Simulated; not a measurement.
# Gd2CuO4: parallel and opposed starts, part 3 of 4

A self-consistent run ends on one state, which hangs on the start. Several orders of Gd2CuO4 are therefore started and their energies compared.

Plane-wave spin-polarised DFT; first run at PBEsol with U = 6 eV on Cu d and U = 6 eV on Gd f; each input names its own settings.

So far. Step 4 (Order 3, typed as antiferro q=(1/2,1/2,1/2) +−+−+−): The run ends antiferromagnetic, with moments up to 6.84 μB; some typed moments fell under 0.15 μB, 0.570 meV an atom below the first run in free energy. Step 5 (Run 4 (antiferro q=(0,0,1/2) +−−++−)): The run ends antiferromagnetic, with moments up to 6.84 μB, 9.52 meV an atom below the first run in free energy.

### Step 6. Start 5: antiferro q=(0,0,1/2) +−+−+−

Level of this step: PBEsol with U = 6 eV on Gd f and U = 6 eV on Cu d; plane-wave spin-polarised DFT, collinear, default PAW files, self-consistent single point.

The density is converged from the given moments; the state reached depends on that start.

The shells start from the occupation matrices of the lowest run so far, in the hope that the orders share one orbital state.

The cell is doubled to 14 atoms to hold this order.

File input.yaml:

```yaml
crystal:
  lattice:
    - [-1.945, 1.945, 5.9]
    - [1.945, -1.945, 5.9]
    - [3.89, 3.89, -11.8]
  atoms:
    - { symbol: Gd, position: [0.35, 0.35, 0.0], spin: 7.0 }
    - { symbol: Gd, position: [0.35, 0.35, 0.5], spin: -7.0 }
    - { symbol: Gd, position: [0.65, 0.65, 0.0], spin: 7.0 }
    - { symbol: Gd, position: [0.65, 0.65, 0.5], spin: -7.0 }
    - { symbol: Cu, position: [0.0, 0.0, 0.0], spin: 1.0 }
    - { symbol: Cu, position: [0.0, 0.0, 0.5], spin: -1.0 }
    - { symbol: O, position: [0.75, 0.25, 0.25] }
    - { symbol: O, position: [0.75, 0.25, 0.75] }
    - { symbol: O, position: [0.25, 0.75, 0.25] }
    - { symbol: O, position: [0.25, 0.75, 0.75] }
    - { symbol: O, position: [0.5, 0.0, 0.25] }
    - { symbol: O, position: [0.5, 0.0, 0.75] }
    - { symbol: O, position: [0.0, 0.5, 0.25] }
    - { symbol: O, position: [0.0, 0.5, 0.75] }
magnetization:
  spin_polarized: true
kpoints:
  mp_grid: { grid: [10, 10, 5] }
hamiltonian:
  xc: pbesol
  hubbard:
    occupation_matrices:
      a0_more:
        matrix:
          - [0.998, 0.0, 0.0, 0.0, 0.0, 0.0, 0.0]
          - [0.0, 0.998, 0.0, 0.0, 0.0, 0.0, 0.0]
          - [0.0, 0.0, 0.998, 0.0, 0.0, 0.0, 0.0]
          - [0.0, 0.0, 0.0, 0.998, 0.0, 0.0, 0.0]
          - [0.0, 0.0, 0.0, 0.0, 0.998, 0.0, 0.0]
          - [0.0, 0.0, 0.0, 0.0, 0.0, 0.998, 0.0]
          - [0.0, 0.0, 0.0, 0.0, 0.0, 0.0, 0.998]
      a0_less:
        matrix:
          - [0.0067, 0.0, 0.0, 0.0, 0.0, 0.0, 0.0]
          - [0.0, 0.007, 0.0, 0.0, 0.0, 0.0002, 0.0]
          - [0.0, 0.0, 0.007, 0.0, 0.0, 0.0, -0.0002]
          - [0.0, 0.0, 0.0, 0.023, 0.0, 0.0, 0.0]
          - [0.0, 0.0, 0.0, 0.0, 0.0053, 0.0, 0.0]
          - [0.0, 0.0002, 0.0, 0.0, 0.0, 0.0089, 0.0]
          - [0.0, 0.0, -0.0002, 0.0, 0.0, 0.0, 0.0089]
      a1_more:
        matrix:
          - [0.998, 0.0, 0.0, 0.0, 0.0, 0.0, 0.0]
          - [0.0, 0.998, 0.0, 0.0, 0.0, 0.0, 0.0]
          - [0.0, 0.0, 0.998, 0.0, 0.0, 0.0, 0.0]
          - [0.0, 0.0, 0.0, 0.998, 0.0, 0.0, 0.0]
          - [0.0, 0.0, 0.0, 0.0, 0.998, 0.0, 0.0]
          - [0.0, 0.0, 0.0, 0.0, 0.0, 0.998, 0.0]
          - [0.0, 0.0, 0.0, 0.0, 0.0, 0.0, 0.998]
      a1_less:
        matrix:
          - [0.0067, 0.0, 0.0, 0.0, 0.0, 0.0, 0.0]
          - [0.0, 0.007, 0.0, 0.0, 0.0, 0.0002, 0.0]
          - [0.0, 0.0, 0.007, 0.0, 0.0, 0.0, -0.0002]
          - [0.0, 0.0, 0.0, 0.0231, 0.0, 0.0, 0.0]
          - [0.0, 0.0, 0.0, 0.0, 0.0053, 0.0, 0.0]
          - [0.0, 0.0002, 0.0, 0.0, 0.0, 0.0089, -0.0001]
          - [0.0, 0.0, -0.0002, 0.0, 0.0, -0.0001, 0.0089]
      a2_more:
        matrix:
          - [0.9785, 0.0, 0.0, 0.0, 0.0]
          - [0.0, 0.9963, 0.0, 0.0, 0.0]
          - [0.0, 0.0, 0.9963, 0.0, 0.0]
          - [0.0, 0.0, 0.0, 0.9659, 0.0]
          - [0.0, 0.0, 0.0, 0.0, 0.9971]
      a2_less:
        matrix:
          - [0.9757, 0.0, 0.0, 0.0, 0.0]
          - [0.0, 0.996, 0.0, 0.0, 0.0]
          - [0.0, 0.0, 0.996, 0.0, 0.0]
          - [0.0, 0.0, 0.0, 0.5323, 0.0]
          - [0.0, 0.0, 0.0, 0.0, 0.9971]
    sites:
      - { site: 0, l: f, u_eff: 6.0, starting_ns: [{ spin: up, occupation_matrix: a0_more }, { spin: down, occupation_matrix: a0_less }] }
      - { site: 1, l: f, u_eff: 6.0, starting_ns: [{ spin: up, occupation_matrix: a0_less }, { spin: down, occupation_matrix: a0_more }] }
      - { site: 2, l: f, u_eff: 6.0, starting_ns: [{ spin: up, occupation_matrix: a1_more }, { spin: down, occupation_matrix: a1_less }] }
      - { site: 3, l: f, u_eff: 6.0, starting_ns: [{ spin: up, occupation_matrix: a1_less }, { spin: down, occupation_matrix: a1_more }] }
      - { site: 4, l: d, u_eff: 6.0, starting_ns: [{ spin: up, occupation_matrix: a2_more }, { spin: down, occupation_matrix: a2_less }] }
      - { site: 5, l: d, u_eff: 6.0, starting_ns: [{ spin: up, occupation_matrix: a2_less }, { spin: down, occupation_matrix: a2_more }] }
    projectors: ortho-atomic
scf:
  occupations: { method: fermi_dirac, width: 0.05 }
  lower_state_search: "off"
checkpoint:
  write: ground.run
  compress: false
  write_wavefunctions: false
  write_every: 100000
```

The run is started by

```bash
$ dft run input.yaml --threads 8 --pin off --max-ram 15360MiB --backend cpu --events-out ev --progress --plain --runs-dir out
```

Numbers of over 12 decimals in the logs are rounded to 6 here.

What it wrote:

```text
[...]
Free energy (F): -54589.868602 eV
[...]
Internal energy: -54589.867688 eV  (E = F + TS)
E sigma→0 (E₀):  -54589.868145 eV
Entropy (-TS):   -0.000915 eV (-0.065 meV/atom)
Fermi energy:    12.159734 eV
[...]
--- Specified on-site occupations, and those of the state reported ---
  electrons in the specified blocks: 47.0738 specified, 47.0985 found
[...]
and 4 further, of a largest change up to 0.0002
Occupation matrices written to <dir>
[key lines of the parts left out:]
SCF converged after 17 iterations
Magnetization: 0.0000 μB (79.0000 up, 79.0000 down)
```

Elapsed: 47 s, on 8 threads of Arm Neoverse V2, shared host; peak memory 3.2 GiB; 6.1 min of CPU time.

The run ends antiferromagnetic, with moments up to 6.84 μB, 9.53 meV an atom below the first run in free energy.

### Step 7. Run 6 (antiferro q=(0,0,1/2) +−−++−)

An open shell under U can end in several orbital states, so this order is run again from the occupation matrices of the lowest run so far.

input.yaml: that of step 6 with these lines changed.

```diff
@@ -8,4 +8,4 @@
     - { symbol: Gd, position: [0.35, 0.35, 0.5], spin: -7.0 }
-    - { symbol: Gd, position: [0.65, 0.65, 0.0], spin: 7.0 }
-    - { symbol: Gd, position: [0.65, 0.65, 0.5], spin: -7.0 }
+    - { symbol: Gd, position: [0.65, 0.65, 0.0], spin: -7.0 }
+    - { symbol: Gd, position: [0.65, 0.65, 0.5], spin: 7.0 }
     - { symbol: Cu, position: [0.0, 0.0, 0.0], spin: 1.0 }
@@ -44,4 +44,4 @@
           - [0.0, 0.0, 0.0, 0.0, 0.0053, 0.0, 0.0]
-          - [0.0, 0.0002, 0.0, 0.0, 0.0, 0.0089, 0.0]
-          - [0.0, 0.0, -0.0002, 0.0, 0.0, 0.0, 0.0089]
+          - [0.0, 0.0002, 0.0, 0.0, 0.0, 0.0089, 0.0001]
+          - [0.0, 0.0, -0.0002, 0.0, 0.0, 0.0001, 0.0089]
       a1_more:
@@ -60,20 +60,20 @@
           - [0.0, 0.0, 0.007, 0.0, 0.0, 0.0, -0.0002]
-          - [0.0, 0.0, 0.0, 0.0231, 0.0, 0.0, 0.0]
+          - [0.0, 0.0, 0.0, 0.023, 0.0, 0.0, 0.0]
           - [0.0, 0.0, 0.0, 0.0, 0.0053, 0.0, 0.0]
-          - [0.0, 0.0002, 0.0, 0.0, 0.0, 0.0089, -0.0001]
-          - [0.0, 0.0, -0.0002, 0.0, 0.0, -0.0001, 0.0089]
+          - [0.0, 0.0002, 0.0, 0.0, 0.0, 0.0089, 0.0001]
+          - [0.0, 0.0, -0.0002, 0.0, 0.0, 0.0001, 0.0089]
       a2_more:
         matrix:
-          - [0.9785, 0.0, 0.0, 0.0, 0.0]
-          - [0.0, 0.9963, 0.0, 0.0, 0.0]
-          - [0.0, 0.0, 0.9963, 0.0, 0.0]
+          - [0.9786, 0.0, 0.0, 0.0, -0.0001]
+          - [0.0, 0.9963, -0.0001, 0.0, 0.0]
+          - [0.0, -0.0001, 0.9963, 0.0, 0.0]
           - [0.0, 0.0, 0.0, 0.9659, 0.0]
-          - [0.0, 0.0, 0.0, 0.0, 0.9971]
+          - [-0.0001, 0.0, 0.0, 0.0, 0.9971]
       a2_less:
         matrix:
-          - [0.9757, 0.0, 0.0, 0.0, 0.0]
-          - [0.0, 0.996, 0.0, 0.0, 0.0]
-          - [0.0, 0.0, 0.996, 0.0, 0.0]
-          - [0.0, 0.0, 0.0, 0.5323, 0.0]
-          - [0.0, 0.0, 0.0, 0.0, 0.9971]
+          - [0.9757, 0.0, 0.0, 0.0, 0.0001]
+          - [0.0, 0.996, 0.0001, 0.0, 0.0]
+          - [0.0, 0.0001, 0.996, 0.0, 0.0]
+          - [0.0, 0.0, 0.0, 0.5321, 0.0]
+          - [0.0001, 0.0, 0.0, 0.0, 0.9971]
     sites:
@@ -81,4 +81,4 @@
       - { site: 1, l: f, u_eff: 6.0, starting_ns: [{ spin: up, occupation_matrix: a0_less }, { spin: down, occupation_matrix: a0_more }] }
-      - { site: 2, l: f, u_eff: 6.0, starting_ns: [{ spin: up, occupation_matrix: a1_more }, { spin: down, occupation_matrix: a1_less }] }
-      - { site: 3, l: f, u_eff: 6.0, starting_ns: [{ spin: up, occupation_matrix: a1_less }, { spin: down, occupation_matrix: a1_more }] }
+      - { site: 2, l: f, u_eff: 6.0, starting_ns: [{ spin: up, occupation_matrix: a1_less }, { spin: down, occupation_matrix: a1_more }] }
+      - { site: 3, l: f, u_eff: 6.0, starting_ns: [{ spin: up, occupation_matrix: a1_more }, { spin: down, occupation_matrix: a1_less }] }
       - { site: 4, l: d, u_eff: 6.0, starting_ns: [{ spin: up, occupation_matrix: a2_more }, { spin: down, occupation_matrix: a2_less }] }
```

What it wrote:

```text
[...]
Crystal: 14 atoms, lattice volume = 178.559 Å³
Basis set: ecut = 420 eV, 3489 PW (Γ), FFT grids on a1+a2+a3, a2, −a1+a2
Bands: 113, of which v1, the nominal top of the filled ones, is band 79 counted from 1 (78 counted from 0)
Symmetry: 4 space group operations
[...]
k-points: 93 of 500 (time reversal used)
[...]
Free energy (F): -54589.868478 eV
[...]
Internal energy: -54589.867536 eV  (E = F + TS)
E sigma→0 (E₀):  -54589.868007 eV
Entropy (-TS):   -0.000942 eV (-0.067 meV/atom)
Fermi energy:    12.162750 eV
[...]
--- Specified on-site occupations, and those of the state reported ---
  electrons in the specified blocks: 47.0734 specified, 47.0995 found
[...]
and 4 further, of a largest change up to 0.0002
Occupation matrices written to <dir>
[key lines of the parts left out:]
SCF converged after 17 iterations
Magnetization: 0.0000 μB (79.0000 up, 79.0000 down)
```

Run time: 48 s. Hardware: 8 threads; peak memory 3.2 GiB.

The run ends antiferromagnetic, with moments up to 6.84 μB, 9.52 meV an atom below the first run in free energy.

It ends on the same state as the earlier run of this order.

### Step 8. Order 7, typed as antiferro q=(1/2,1/2,1/2) +−+−+−

An open shell under U can end in several orbital states, so this order is run again from the occupation matrices of the lowest run so far.

input.yaml: that of step 7 with these lines changed.

```diff
@@ -2,20 +2,20 @@
   lattice:
-    - [-1.945, 1.945, 5.9]
-    - [1.945, -1.945, 5.9]
-    - [3.89, 3.89, -11.8]
+    - [-3.89, 3.89, 11.8]
+    - [0.0, 0.0, 11.8]
+    - [0.0, 3.89, 0.0]
   atoms:
-    - { symbol: Gd, position: [0.35, 0.35, 0.0], spin: 7.0 }
-    - { symbol: Gd, position: [0.35, 0.35, 0.5], spin: -7.0 }
-    - { symbol: Gd, position: [0.65, 0.65, 0.0], spin: -7.0 }
-    - { symbol: Gd, position: [0.65, 0.65, 0.5], spin: 7.0 }
+    - { symbol: Gd, position: [0.0, 0.35, 0.0], spin: 7.0 }
+    - { symbol: Gd, position: [0.5, 0.35, 0.0], spin: -7.0 }
+    - { symbol: Gd, position: [0.0, 0.65, 0.0], spin: 7.0 }
+    - { symbol: Gd, position: [0.5, 0.65, 0.0], spin: -7.0 }
     - { symbol: Cu, position: [0.0, 0.0, 0.0], spin: 1.0 }
-    - { symbol: Cu, position: [0.0, 0.0, 0.5], spin: -1.0 }
-    - { symbol: O, position: [0.75, 0.25, 0.25] }
-    - { symbol: O, position: [0.75, 0.25, 0.75] }
-    - { symbol: O, position: [0.25, 0.75, 0.25] }
-    - { symbol: O, position: [0.25, 0.75, 0.75] }
-    - { symbol: O, position: [0.5, 0.0, 0.25] }
-    - { symbol: O, position: [0.5, 0.0, 0.75] }
-    - { symbol: O, position: [0.0, 0.5, 0.25] }
-    - { symbol: O, position: [0.0, 0.5, 0.75] }
+    - { symbol: Cu, position: [0.5, 0.0, 0.0], spin: -1.0 }
+    - { symbol: O, position: [0.0, 0.25, 0.5] }
+    - { symbol: O, position: [0.5, 0.25, 0.5] }
+    - { symbol: O, position: [0.5, 0.75, 0.5] }
+    - { symbol: O, position: [0.0, 0.75, 0.5] }
+    - { symbol: O, position: [0.0, 0.0, 0.5] }
+    - { symbol: O, position: [0.5, 0.0, 0.5] }
+    - { symbol: O, position: [0.5, 0.5, 0.5] }
+    - { symbol: O, position: [0.0, 0.5, 0.5] }
 magnetization:
@@ -23,3 +23,3 @@
 kpoints:
-  mp_grid: { grid: [10, 10, 5] }
+  mp_grid: { grid: [5, 10, 10] }
 hamiltonian:
@@ -81,4 +81,4 @@
       - { site: 1, l: f, u_eff: 6.0, starting_ns: [{ spin: up, occupation_matrix: a0_less }, { spin: down, occupation_matrix: a0_more }] }
-      - { site: 2, l: f, u_eff: 6.0, starting_ns: [{ spin: up, occupation_matrix: a1_less }, { spin: down, occupation_matrix: a1_more }] }
-      - { site: 3, l: f, u_eff: 6.0, starting_ns: [{ spin: up, occupation_matrix: a1_more }, { spin: down, occupation_matrix: a1_less }] }
+      - { site: 2, l: f, u_eff: 6.0, starting_ns: [{ spin: up, occupation_matrix: a1_more }, { spin: down, occupation_matrix: a1_less }] }
+      - { site: 3, l: f, u_eff: 6.0, starting_ns: [{ spin: up, occupation_matrix: a1_less }, { spin: down, occupation_matrix: a1_more }] }
       - { site: 4, l: d, u_eff: 6.0, starting_ns: [{ spin: up, occupation_matrix: a2_more }, { spin: down, occupation_matrix: a2_less }] }
```

What it wrote:

```text
[...]
Crystal: 14 atoms, lattice volume = 178.559 Å³
Basis set: ecut = 420 eV, 3527 PW (Γ)
Bands: 113, of which v1, the nominal top of the filled ones, is band 79 counted from 1 (78 counted from 0)
Symmetry: 8 space group operations
k-points: 93 of 500
[...]
Starting moments: Σ|m| = 30 μB on 6 of 14 sites
[...]
Free energy (F): -54589.743134 eV
[...]
Internal energy: -54589.730210 eV  (E = F + TS)
E sigma→0 (E₀):  -54589.736672 eV
Entropy (-TS):   -0.012923 eV (-0.923 meV/atom)
Fermi energy:    11.976467 eV
[...]
--- Specified on-site occupations, and those of the state reported ---
  electrons in the specified blocks: 47.0734 specified, 47.3198 found
[...]
and 4 further, of a largest change up to 0.0001
Occupation matrices written to <dir>
[key lines of the parts left out:]
SCF converged after 51 iterations
Magnetization: 0.0000 μB (79.0000 up, 79.0000 down)
```

Run time: 91 s. Hardware: 8 threads; peak memory 3.5 GiB.

The run ends antiferromagnetic, with moments up to 6.84 μB; some typed moments fell under 0.15 μB, 0.570 meV an atom below the first run in free energy.

It ends on the same state as the earlier run of this order.

### Step 9. Start 8: ferro +++

An open shell under U can end in several orbital states, so this order is run again from the occupation matrices of the lowest run so far.

input.yaml: that of step 8 with these lines changed.

```diff
@@ -2,19 +2,12 @@
   lattice:
-    - [-3.89, 3.89, 11.8]
-    - [0.0, 0.0, 11.8]
-    - [0.0, 3.89, 0.0]
+    - [-1.945, 1.945, 5.9]
+    - [1.945, -1.945, 5.9]
+    - [1.945, 1.945, -5.9]
   atoms:
-    - { symbol: Gd, position: [0.0, 0.35, 0.0], spin: 7.0 }
-    - { symbol: Gd, position: [0.5, 0.35, 0.0], spin: -7.0 }
-    - { symbol: Gd, position: [0.0, 0.65, 0.0], spin: 7.0 }
-    - { symbol: Gd, position: [0.5, 0.65, 0.0], spin: -7.0 }
+    - { symbol: Gd, position: [0.35, 0.35, 0.0], spin: 7.0 }
+    - { symbol: Gd, position: [0.65, 0.65, 0.0], spin: 7.0 }
     - { symbol: Cu, position: [0.0, 0.0, 0.0], spin: 1.0 }
-    - { symbol: Cu, position: [0.5, 0.0, 0.0], spin: -1.0 }
-    - { symbol: O, position: [0.0, 0.25, 0.5] }
-    - { symbol: O, position: [0.5, 0.25, 0.5] }
-    - { symbol: O, position: [0.5, 0.75, 0.5] }
-    - { symbol: O, position: [0.0, 0.75, 0.5] }
-    - { symbol: O, position: [0.0, 0.0, 0.5] }
+    - { symbol: O, position: [0.75, 0.25, 0.5] }
+    - { symbol: O, position: [0.25, 0.75, 0.5] }
     - { symbol: O, position: [0.5, 0.0, 0.5] }
-    - { symbol: O, position: [0.5, 0.5, 0.5] }
     - { symbol: O, position: [0.0, 0.5, 0.5] }
@@ -23,3 +16,3 @@
 kpoints:
-  mp_grid: { grid: [5, 10, 10] }
+  mp_grid: { grid: [10, 10, 10] }
 hamiltonian:
@@ -80,7 +73,4 @@
       - { site: 0, l: f, u_eff: 6.0, starting_ns: [{ spin: up, occupation_matrix: a0_more }, { spin: down, occupation_matrix: a0_less }] }
-      - { site: 1, l: f, u_eff: 6.0, starting_ns: [{ spin: up, occupation_matrix: a0_less }, { spin: down, occupation_matrix: a0_more }] }
-      - { site: 2, l: f, u_eff: 6.0, starting_ns: [{ spin: up, occupation_matrix: a1_more }, { spin: down, occupation_matrix: a1_less }] }
-      - { site: 3, l: f, u_eff: 6.0, starting_ns: [{ spin: up, occupation_matrix: a1_less }, { spin: down, occupation_matrix: a1_more }] }
-      - { site: 4, l: d, u_eff: 6.0, starting_ns: [{ spin: up, occupation_matrix: a2_more }, { spin: down, occupation_matrix: a2_less }] }
-      - { site: 5, l: d, u_eff: 6.0, starting_ns: [{ spin: up, occupation_matrix: a2_less }, { spin: down, occupation_matrix: a2_more }] }
+      - { site: 1, l: f, u_eff: 6.0, starting_ns: [{ spin: up, occupation_matrix: a1_more }, { spin: down, occupation_matrix: a1_less }] }
+      - { site: 2, l: d, u_eff: 6.0, starting_ns: [{ spin: up, occupation_matrix: a2_more }, { spin: down, occupation_matrix: a2_less }] }
     projectors: ortho-atomic
```

What it wrote:

```text
[...]
Crystal: 7 atoms, lattice volume = 89.279 Å³
Basis set: ecut = 420 eV, 1767 PW (Γ), FFT grids on a1+a3, a2+a3, a3
Bands: 57, of which v1, the nominal top of the filled ones, is band 40 counted from 1 (39 counted from 0)
Symmetry: 8 space group operations
k-points: 171 of 1000
[...]
Starting moments: Σ|m| = 15 μB on 3 of 7 sites
[...]
k-point 1 ↑: bands = [... 36 lower, 8.3931, 9.1591, 9.2287, 9.5708, 9.9474, 10.4687, 10.4761, 10.9609, ... 13 higher]
  k-point 2 ↑: bands = [... 36 lower, 8.8463, 9.1271, 9.4864, 9.7752, 10.1665, 10.3492, 10.6659, 10.9345, ... 13 higher]
  k-point 170 ↓: bands = [... 36 lower, 17.6814, 17.8194, 17.9034, 17.9034, 17.9437, 17.9573, 17.9573, 18.0129, ... 13 higher]
Occupation matrices written to <dir>
[key lines of the parts left out:]
SCF converged after 45 iterations
Magnetization: 13.9833 μB (46.4917 up, 32.5083 down)
Free energy (F): -27294.867567 eV
Fermi energy:    11.988954 eV
```

The job ended after 2 min (8 threads; peak memory 4.8 GiB; 16 min of CPU time).

The run ends ferromagnetic, with moments up to 6.84 μB; some typed moments fell under 0.15 μB.

It ends on the same state as the earlier run of this order.

[end of part 3 of 4]

[Logs and program files are shortened in this print: banners, set-up blocks, solver, clock and traceback lines can be left out without a mark of their own.]

[Logs are printed without paths, hosts, clocks, repeated set-up lines and the standing remarks that a program may print on its own settings, such as how far it seeks lower states.]

[Hosts, paths, dates, database ids (printed as entryN), source tags and the programs' standing remarks are cut or masked in the printed files.]

[Where a cell is said to come from a database of computed structures, the database is the Materials Project.]
